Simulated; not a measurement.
Some values are withheld and marked by numbers in brackets.

### Angle-resolved view of monolayer T-PtSe2, strain +4 %

The cell holds 3 atoms: 2 Se and 1 Pt. Cell: a = 3.873 Å, b = 3.873 Å, c = 17.531 Å, α = 90.0°, β = 90.0°, γ = 120.0°. It derives from PtSe2. How the cell was made: sheets cut from a layered crystal; 1 sheet; biaxial strain (%): 4.; then relaxed. Regions: L1, 1 atom (1 Se); L2, 1 atom (1 Pt); L3, 1 atom (1 Se). Vacuum lies along c.

```xyz
3
Lattice="3.8730 0.0000 0.0000 -1.9365 3.3541 0.0000 0.0000 0.0000 17.5310" Properties=species:S:1:pos:R:3
Se    0.0000    2.2361    9.9588
Pt    0.0000    0.0000    8.7655
Se    1.9365    1.1180    7.5722
```

```yaml
method: DFT, PBEsol, plane-wave PAW, scalar-relativistic; PAW set soft_1
program: unnamed code
settings_of_one_run: cutoff 420 eV, 12×12×1 k-mesh, Fermi-Dirac occupations, smearing width 0.02 eV, photon energies (21.2, 150, 1486.7, 5950, 9251.7) eV, gaussian fwhm 0.2 eV, lorentzian fwhm at zero 0.1 eV, lorentzian slope 0.03 eV per eV, sample temperature 300 K, light unpolarised, analyser angle 60 deg from the beam (unpolarised) or the polarisation (linear), emission gaussian fwhm 0.2 eV, emission angle 30 deg from the normal, DOS method Gaussian, spectral half width 0.2 eV, supercell matrix ([1, 0, 0], [0, 1, 0], [0, 0, 1]), primitive lattice ([3.87296, 0.0, 0.0], [-1.93648, 3.354082, 0.0], [0.0, 0.0, 17.531]) Å, paw, PAW set soft 1
cost: 3 runs, 9.8 s in all on 4 threads of Intel Xeon 6975P-C (Granite Rapids), shared host (the runs of this entry)
notes: Spin–orbit coupling is left out, which matters for the heavy atoms here. The affinity uses the Kohn–Sham gap, which is too small, so the true affinity is lower and the true ionisation potential usually higher.
ionisation_potential: 5.58 eV
electron_affinity_kohn_sham: 4.56 eV
```

The valence top of monolayer T-PtSe2, strain +4 % lies 5.58 eV below the vacuum and the lowest empty level 4.56 eV. The gap on the path is indirect, from a point between K and Γ to a point between Γ and M.

## The (110) face of bcc W (5-atom slab): surface electronic structure

The cell holds 5 atoms: 5 W. Cell: a = 3.165 Å, b = 2.741 Å, c = 22.952 Å, α = 90.0°, β = 90.0°, γ = 54.7°. It derives from W. How the cell was made: stoichiometric; both faces alike; layers: 5.; then relaxed. Regions: L1, 1 atom (1 W); L2, 1 atom (1 W); L3, 1 atom (1 W); rest, 2 atoms (2 W). Vacuum lies along c.

```yaml
method: DFT, PBEsol, plane-wave PAW, scalar-relativistic; PAW set soft_1
program: unnamed code
settings_of_one_run: cutoff 420 eV, 16×16×1 k-mesh, Fermi-Dirac occupations, smearing width 0.05 eV, photon energies (21.2, 150, 600, 1486.7, 5414.7) eV, gaussian fwhm 0.35 eV, lorentzian fwhm at zero 0.2 eV, lorentzian slope 0.03 eV per eV, sample temperature 20 K, light unpolarised, analyser angle 60 deg from the beam (unpolarised) or the polarisation (linear), emission gaussian fwhm 0.8 eV, DOS method Gaussian, spectral half width 0.15 eV, supercell matrix ([1, 0, 0], [0, 1, 0], [0, 0, 1]), primitive lattice ([3.165, 0.0, 0.0], [1.5825, 2.237993, 0.0], [0.0, 0.0, 22.951972]) Å, paw, PAW set soft 1
cost: 2 runs, 23 s in all on 4 threads of Intel Xeon 6975P-C (Granite Rapids), shared host (the runs of this entry)
notes: The program’s warnings: xc potential rough in thin density. Papers on this face give 5.22 to 5.25 eV, so a single measurement carries that much doubt. Spin–orbit coupling is left out, which matters for the heavy atoms here.
work_function: [1]
states_held_at_the_top: -1.60 eV at Γ (48 % on each face)
w_5d_centre_of_the_filled_part_above_minus_10_ev_from_the_plotted_curve_layer_1: -2.45 eV
w_5d_centre_of_the_filled_part_above_minus_10_ev_from_the_plotted_curve_layer_3: -3.16 eV
```

Fill in the bracketed values.

[1] work function (W): 4.88 eV. The Fermi level of the (110) face of bcc W (5-atom slab) lies 4.88 eV below the vacuum.

[Logs are printed without paths, hosts, clocks, repeated set-up lines and the standing remarks that a program may print on its own settings, such as how far it seeks lower states.]

[Hosts, paths, dates, database ids (printed as entryN), source tags and the programs' standing remarks are cut or masked in the printed files.]

[Maps of the electrostatic potential energy from the program leave out the sawtooth potential of an applied field or a dipole correction, so their vacuum need not be flat; work functions include it.]
